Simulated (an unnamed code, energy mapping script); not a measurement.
# CrI2: exchange couplings from total energies, part 3 of 3

Aim: the exchange couplings of CrI2 from the energies of a few collinear orders, and the ordering temperature that they give.

PBE with U = 3.5 eV on Cr d, ortho-atomic projectors; plane waves, U on orthogonalised atomic orbitals unless named otherwise, collinear spin, no spin–orbit coupling.

So far. Step 9 (Run 5 (parallel; cell C, 9 atoms)): The run ends ferromagnetic. For each magnetic atom its energy differs from the parallel run of the first cell by 0.00 meV, an error that one common reference would have brought in. Step 10 (Run 6 (uncompensated ++−; cell C, 9 atoms)): The run ends ferrimagnetic, 2.55 meV a magnetic atom above the parallel order of its cell.

## (11) Parallel start in cell D (9 atoms)

A new cell needs its own zero of energy.

This run holds the same structure in another cell (a 4.403 → 3.947 Å, c 10.623 → 11.970 Å, α 74.7 → 84.1°, β 85.1 → 80.5°, γ 86.4 → 74.9°).

Contents of input.yaml:

```yaml
crystal:
  lattice:
    - [0.0, 3.946966, 0.0]
    - [0.462957, 1.973483, 7.313896]
    - [11.806356, 1.973483, 0.0]
  atoms:
    - { symbol: Cr, position: [0.0, 0.0, 0.0], spin: 3.0 }
    - { symbol: Cr, position: [0.333333333, 0.0, 0.333333333], spin: 3.0 }
    - { symbol: Cr, position: [0.666666667, 0.0, 0.666666667], spin: 3.0 }
    - { symbol: I, position: [0.648966333, 0.776738, 0.925329333] }
    - { symbol: I, position: [0.982299667, 0.776738, 0.258662667] }
    - { symbol: I, position: [0.315633, 0.776738, 0.591996] }
    - { symbol: I, position: [0.684367, 0.223262, 0.408004] }
    - { symbol: I, position: [0.017700333, 0.223262, 0.741337333] }
    - { symbol: I, position: [0.351033667, 0.223262, 0.074670667] }
magnetization:
  spin_polarized: true
kpoints:
  mp_grid: { grid: [7, 7, 7] }
hamiltonian:
  xc: pbe
  hubbard:
    sites:
      - { species: Cr, l: d, u_eff: 3.5 }
      - { site: 0, l: d, u_eff: 3.5, starting_ns: [{ spin: up, occupation_matrix: cr1_major }, { spin: down, occupation_matrix: cr1_minor }] }
      - { site: 1, l: d, u_eff: 3.5, starting_ns: [{ spin: up, occupation_matrix: cr1_major }, { spin: down, occupation_matrix: cr1_minor }] }
      - { site: 2, l: d, u_eff: 3.5, starting_ns: [{ spin: up, occupation_matrix: cr1_major }, { spin: down, occupation_matrix: cr1_minor }] }
    projectors: ortho-atomic
    occupation_matrices:
      cr1_major:
        matrix:
          - [0.995, 0.001, 0.0, 0.0, 0.0]
          - [0.001, 0.99, 0.0, -0.004, 0.0]
          - [0.0, 0.0, 0.589, 0.0, 0.242]
          - [0.0, -0.004, 0.0, 0.992, 0.0]
          - [0.0, 0.0, 0.242, 0.0, 0.851]
      cr1_minor:
        matrix:
          - [0.03, -0.006, 0.0, 0.002, 0.0]
          - [-0.006, 0.043, 0.0, 0.012, 0.0]
          - [0.0, 0.0, 0.134, 0.0, -0.065]
          - [0.002, 0.012, 0.0, 0.043, 0.0]
          - [0.0, 0.0, -0.065, 0.0, 0.066]
scf:
  occupations: { method: fermi_dirac, width: 0.05 }
output:
  eigenvalues: true
```

On the command line:

```
dft run input.yaml --threads 4 --pin off --max-ram 8192MiB --backend cpu --events-out ev --progress --plain --runs-dir out
```

Numbers of over 12 decimals in the logs are rounded to 6 here.

Log:

```text
[...]
Crystal: 9 atoms, lattice volume = 340.822 Å³
Basis set: ecut = 420 eV, 6687 PW (Γ)
Bands: 92, of which v1, the nominal top of the filled ones, is band 72 counted from 1 (71 counted from 0)
Symmetry: 12 space group operations
[...]
k-points: 100 of 343
[...]
Starting moments: Σ|m| = 9 μB on 3 of 9 sites
[...]
k-point 0 ↑: bands = [... 68 lower, 3.7054, 3.7054, 3.9117, 3.9117, 4.1618, 4.2845, 4.3629, 4.5881, ... 16 higher]
  k-point 1 ↑: bands = [... 68 lower, 3.6123, 3.8243, 3.8341, 3.9942, 4.1525, 4.2755, 4.3511, 4.5473, ... 16 higher]
  k-point 2 ↑: bands = [... 68 lower, 3.7713, 3.7944, 3.9875, 4.0740, 4.1070, 4.2486, 4.3459, 4.4977, ... 16 higher]
  k-point 99 ↓: bands = [... 68 lower, 9.1731, 9.1731, 9.3141, 9.3548, 9.4167, 9.4167, 9.5549, 9.6349, ... 16 higher]
Occupation matrices written to <dir>
[key lines of the parts left out:]
SCF converged after 13 iterations
Magnetization: 12.0000 μB (78.0000 up, 66.0000 down)
Free energy (F): -55210.148308 eV
Fermi energy:    5.652775 eV
```

Run time: 2.5 min. Hardware: 4 threads of Arm Neoverse V1, shared host; peak memory 4.5 GiB; 9.8 min of CPU time.

The run ends ferromagnetic. For each magnetic atom its energy differs from the parallel run of the first cell by 0.11 meV, an error that one common reference would have brought in.

## (12) Run 8 (uncompensated ++−; cell D, 9 atoms)

This order reverses 0 of the 2 neighbours at 3.95 Å, 2.67 of the 4 neighbours at 4.40 Å and 2.67 of the 4 neighbours at 7.11 Å, counted for an average magnetic atom.

input.yaml, as its differences from that of step 11:

```diff
@@ -8,3 +8,3 @@
     - { symbol: Cr, position: [0.333333333, 0.0, 0.333333333], spin: 3.0 }
-    - { symbol: Cr, position: [0.666666667, 0.0, 0.666666667], spin: 3.0 }
+    - { symbol: Cr, position: [0.666666667, 0.0, 0.666666667], spin: -3.0 }
     - { symbol: I, position: [0.648966333, 0.776738, 0.925329333] }
@@ -26,3 +26,3 @@
       - { site: 1, l: d, u_eff: 3.5, starting_ns: [{ spin: up, occupation_matrix: cr1_major }, { spin: down, occupation_matrix: cr1_minor }] }
-      - { site: 2, l: d, u_eff: 3.5, starting_ns: [{ spin: up, occupation_matrix: cr1_major }, { spin: down, occupation_matrix: cr1_minor }] }
+      - { site: 2, l: d, u_eff: 3.5, starting_ns: [{ spin: up, occupation_matrix: cr1_minor }, { spin: down, occupation_matrix: cr1_major }] }
     projectors: ortho-atomic
```

Log:

```text
[...]
Crystal: 9 atoms, lattice volume = 340.822 Å³
Basis set: ecut = 420 eV, 6687 PW (Γ)
Bands: 92, of which v1, the nominal top of the filled ones, is band 72 counted from 1 (71 counted from 0)
Symmetry: 4 space group operations
[...]
k-points: 100 of 343
[...]
Starting moments: Σ|m| = 9 μB on 3 of 9 sites
[...]
k-point 0 ↑: bands = [... 68 lower, 3.9914, 4.1415, 4.2757, 4.3532, 4.5853, 4.8188, 6.7804, 6.8332, ... 16 higher]
  k-point 1 ↑: bands = [... 68 lower, 3.9849, 4.1311, 4.2658, 4.3469, 4.5773, 4.7653, 6.7798, 6.8338, ... 16 higher]
  k-point 2 ↑: bands = [... 68 lower, 4.0602, 4.1008, 4.2367, 4.3497, 4.5561, 4.6300, 6.7783, 6.8352, ... 16 higher]
  k-point 99 ↓: bands = [... 68 lower, 4.2728, 4.5744, 6.6260, 8.7935, 9.1163, 9.1893, 9.2436, 9.3084, ... 16 higher]
Occupation matrices written to <dir>
[key lines of the parts left out:]
SCF converged after 13 iterations
Magnetization: 4.0000 μB (74.0000 up, 70.0000 down)
Free energy (F): -55210.153217 eV
Fermi energy:    5.556638 eV
```

Elapsed: 2.6 min, on 4 threads; peak memory 4.5 GiB; 10 min of CPU time.

The run ends ferrimagnetic, 1.64 meV a magnetic atom below the parallel order of its cell.

## (13) Order 9: parallel, cell E of 9 atoms

The parallel order again, as the reference for this cell.

This run holds the same structure in another cell (a 3.947 → 7.109 Å, b 7.590 → 7.109 Å, c 11.970 → 7.590 Å, α 84.1 → 79.5°, β 80.5 → 75.5°, γ 74.9 → 67.2°).

Contents of input.yaml:

```yaml
crystal:
  lattice:
    - [-3.935452, 5.920449, 0.0]
    - [3.935452, 5.920449, 0.0]
    - [-0.462957, 1.973483, -7.313896]
  atoms:
    - { symbol: Cr, position: [0.666666667, 0.666666667, 0.0], spin: 3.0 }
    - { symbol: Cr, position: [0.333333333, 0.333333333, 0.0], spin: 3.0 }
    - { symbol: Cr, position: [0.0, 0.0, 0.0], spin: 3.0 }
    - { symbol: I, position: [0.908129, 0.684117, 0.223262] }
    - { symbol: I, position: [0.574795667, 0.350783667, 0.223262] }
    - { symbol: I, position: [0.241462333, 0.017450333, 0.223262] }
    - { symbol: I, position: [0.091871, 0.315883, 0.776738] }
    - { symbol: I, position: [0.758537667, 0.982549667, 0.776738] }
    - { symbol: I, position: [0.425204333, 0.649216333, 0.776738] }
magnetization:
  spin_polarized: true
kpoints:
  mp_grid: { grid: [4, 4, 4] }
hamiltonian:
  xc: pbe
  hubbard:
    sites:
      - { species: Cr, l: d, u_eff: 3.5 }
      - { site: 0, l: d, u_eff: 3.5, starting_ns: [{ spin: up, occupation_matrix: cr1_major }, { spin: down, occupation_matrix: cr1_minor }] }
      - { site: 1, l: d, u_eff: 3.5, starting_ns: [{ spin: up, occupation_matrix: cr1_major }, { spin: down, occupation_matrix: cr1_minor }] }
      - { site: 2, l: d, u_eff: 3.5, starting_ns: [{ spin: up, occupation_matrix: cr1_major }, { spin: down, occupation_matrix: cr1_minor }] }
    projectors: ortho-atomic
    occupation_matrices:
      cr1_major:
        matrix:
          - [0.995, 0.001, 0.0, 0.0, 0.0]
          - [0.001, 0.99, 0.0, -0.004, 0.0]
          - [0.0, 0.0, 0.589, 0.0, 0.242]
          - [0.0, -0.004, 0.0, 0.992, 0.0]
          - [0.0, 0.0, 0.242, 0.0, 0.851]
      cr1_minor:
        matrix:
          - [0.03, -0.006, 0.0, 0.002, 0.0]
          - [-0.006, 0.043, 0.0, 0.012, 0.0]
          - [0.0, 0.0, 0.134, 0.0, -0.065]
          - [0.002, 0.012, 0.0, 0.043, 0.0]
          - [0.0, 0.0, -0.065, 0.0, 0.066]
scf:
  occupations: { method: fermi_dirac, width: 0.05 }
output:
  eigenvalues: true
```

Log:

```text
[...]
Crystal: 9 atoms, lattice volume = 340.822 Å³
Basis set: ecut = 420 eV, 6639 PW (Γ)
Bands: 92, of which v1, the nominal top of the filled ones, is band 72 counted from 1 (71 counted from 0)
Symmetry: 6 space group operations
[...]
k-points: 36 of 64
[...]
Starting moments: Σ|m| = 9 μB on 3 of 9 sites
[...]
k-point 0 ↑: bands = [... 68 lower, 3.2994, 3.2994, 3.7024, 3.7024, 4.1618, 4.2845, 4.3628, 4.6039, ... 16 higher]
  k-point 1 ↑: bands = [... 68 lower, 3.2923, 3.2993, 3.6367, 3.7191, 3.8009, 4.2698, 4.3105, 4.5999, ... 16 higher]
  k-point 2 ↑: bands = [... 68 lower, 3.2971, 3.3167, 3.3346, 3.6547, 3.6547, 4.2551, 4.2738, 4.6117, ... 16 higher]
  k-point 35 ↓: bands = [... 68 lower, 9.0206, 9.1829, 9.3629, 9.3629, 9.3819, 9.3819, 9.5814, 9.5859, ... 16 higher]
Occupation matrices written to <dir>
[key lines of the parts left out:]
SCF converged after 13 iterations
Magnetization: 12.0000 μB (78.0000 up, 66.0000 down)
Free energy (F): -55210.148589 eV
Fermi energy:    5.658284 eV
```

The job ended after 47 s (4 threads; peak memory 2.2 GiB; 3 min of CPU time).

The run ends ferromagnetic. For each magnetic atom its energy differs from the parallel run of the first cell by 0.02 meV, an error that one common reference would have brought in.

## (14) Order 10: uncompensated ++−, cell E of 9 atoms

This order reverses 1.33 of the 2 neighbours at 3.95 Å, 2.67 of the 4 neighbours at 4.40 Å and 0 of the 4 neighbours at 7.11 Å, counted for an average magnetic atom.

input.yaml, as its differences from that of step 13:

```diff
@@ -8,3 +8,3 @@
     - { symbol: Cr, position: [0.333333333, 0.333333333, 0.0], spin: 3.0 }
-    - { symbol: Cr, position: [0.0, 0.0, 0.0], spin: 3.0 }
+    - { symbol: Cr, position: [0.0, 0.0, 0.0], spin: -3.0 }
     - { symbol: I, position: [0.908129, 0.684117, 0.223262] }
@@ -26,3 +26,3 @@
       - { site: 1, l: d, u_eff: 3.5, starting_ns: [{ spin: up, occupation_matrix: cr1_major }, { spin: down, occupation_matrix: cr1_minor }] }
-      - { site: 2, l: d, u_eff: 3.5, starting_ns: [{ spin: up, occupation_matrix: cr1_major }, { spin: down, occupation_matrix: cr1_minor }] }
+      - { site: 2, l: d, u_eff: 3.5, starting_ns: [{ spin: up, occupation_matrix: cr1_minor }, { spin: down, occupation_matrix: cr1_major }] }
     projectors: ortho-atomic
```

Log:

```text
[...]
Crystal: 9 atoms, lattice volume = 340.822 Å³
Basis set: ecut = 420 eV, 6639 PW (Γ)
Bands: 92, of which v1, the nominal top of the filled ones, is band 72 counted from 1 (71 counted from 0)
Symmetry: 2 space group operations
[...]
k-points: 36 of 64
[...]
Starting moments: Σ|m| = 9 μB on 3 of 9 sites
[...]
k-point 0 ↑: bands = [... 68 lower, 3.8968, 4.1409, 4.2743, 4.3523, 4.5947, 4.7904, 6.3811, 6.6997, ... 16 higher]
  k-point 1 ↑: bands = [... 68 lower, 3.7601, 3.9323, 4.2596, 4.2988, 4.5978, 4.8292, 6.4099, 6.7223, ... 16 higher]
  k-point 2 ↑: bands = [... 68 lower, 3.6884, 3.9446, 4.2447, 4.2616, 4.6032, 4.8578, 6.4458, 6.7369, ... 16 higher]
  k-point 35 ↓: bands = [... 68 lower, 4.3001, 4.6304, 6.5516, 8.5847, 9.0122, 9.1303, 9.3325, 9.3467, ... 16 higher]
Occupation matrices written to <dir>
[key lines of the parts left out:]
SCF converged after 14 iterations
Magnetization: 4.0000 μB (74.0000 up, 70.0000 down)
Free energy (F): -55210.144295 eV
Fermi energy:    5.575202 eV
```

Elapsed: 61 s, on 4 threads; peak memory 2.3 GiB; 4 min of CPU time.

The run ends ferrimagnetic, 1.43 meV a magnetic atom above the parallel order of its cell.

## (15) From energies to couplings

Each energy difference is a sum of couplings weighted by the pairs that the order reverses. A few near shells are fitted to the differences by least squares. Energies are those extrapolated to zero occupation width, not the free energies F.

The orders that converged (zero: parallel moments in the same cell):

| order | atoms | energy (meV a magnetic atom) | moments (μB) | moments kept as typed | opposed neighbours at 3.95, 4.40, 7.11 Å |
| --- | --- | --- | --- | --- | --- |
| parallel in cell A | 6 | 0.00 | 3.77 | yes | 0, 0, 0 |
| compensated +− in cell A | 6 | 6.61 | 3.75 | yes | 2, 2, 2 |
| parallel in cell B | 6 | 0.00 | 3.77 | yes | 0, 0, 0 |
| compensated +− in cell B | 6 | -3.39 | 3.76 | yes | 0, 4, 4 |
| parallel in cell C | 9 | 0.00 | 3.77 | yes | 0, 0, 0 |
| uncompensated ++− in cell C | 9 | 2.55 | 3.76 to 3.76 | yes | 1.33, 1.33, 2.67 |
| parallel in cell D | 9 | 0.00 | 3.77 | yes | 0, 0, 0 |
| uncompensated ++− in cell D | 9 | -1.64 | 3.76 | yes | 0, 2.67, 2.67 |
| parallel in cell E | 9 | 0.00 | 3.77 | yes | 0, 0, 0 |
| uncompensated ++− in cell E | 9 | 1.43 | 3.75 to 3.76 | yes | 1.33, 2.67, 0 |

Fitted to E = −Σ J e·e over ordered pairs of unit vectors (J > 0 favours parallel moments):

| pair | distance (Å) | neighbours | J (meV) |
| --- | --- | --- | --- |
| Cr–Cr | 3.95 | 2 | -0.0826 |
| Cr–Cr | 4.40 | 4 | -1.81 |
| Cr–Cr | 7.11 | 4 | -0.697 |
| Cr–Cr | 8.10 | 2 | 4.25 |

These orders cannot tell some unfitted shells from fitted ones: the value at 3.95 Å holds J(3.95) + J(7.59) + J(9.01), the value at 4.40 Å holds J(4.40) + J(8.53) + 2 J(9.01), the value at 7.11 Å holds J(7.11) + J(9.01) and the value at 8.10 Å holds J(8.10) − J(8.53) − 4 J(9.01); other unfitted shells add to the values wholly or in part. No temperature is drawn.

The script's first fit left out a shell that the energies need; these couplings were computed anew from the same energies.

Limits of this fit: the pairs at 7.59 and 7.89 Å are left out of the fit, though near enough to matter.

## (16) Summary of results

```json
{
  "lowest order tried": "compensated +− in cell B",
  "largest fitted value (a combination of shells), Cr–Cr at 8.10 Å": "4.25 meV"
}
```

What this shows: Of the orders tried, CrI2 prefers the order “compensated +− in cell B” under PBE+U (3.5 eV), with 0 of 2 neighbours at 3.95 Å, 4 of 4 neighbours at 4.40 Å and 4 of 4 neighbours at 7.11 Å opposed. The largest fitted value is 4.2 meV, at 8.10 Å. It is a combination of shells that these orders cannot split, so neither its size nor its sign can be laid on that pair alone. The orders also reverse pairs at 7.59, 7.89 and 8.53 Å, which are not fitted, so the fitted values hold their part too. With 5 differences for 4 couplings the fit misses by 0.43 meV at most, which is not small: farther shells, terms beyond the Heisenberg form or the mesh can cause that. In the fitted orders moments change by up to 0.52 % against the parallel run of the same cell, so their size stays put. The pairs at 7.59, 7.89 and 8.53 Å are nearer than the strongest fitted shell or at most 15 % farther, and these orders do not fix their coupling, so no ordering temperature is given. With a near shell that the orders cannot separate, no temperature is given.

[Logs and program files are shortened in this print: banners, set-up blocks, solver, clock and traceback lines can be left out without a mark of their own.]

[Logs are printed without paths, hosts, clocks, repeated set-up lines and the standing remarks that a program may print on its own settings, such as how far it seeks lower states.]

[Hosts, paths, dates, database ids (printed as entryN), source tags and the programs' standing remarks are cut or masked in the printed files.]

[Where a cell is said to come from a database of computed structures, the database is the Materials Project.]
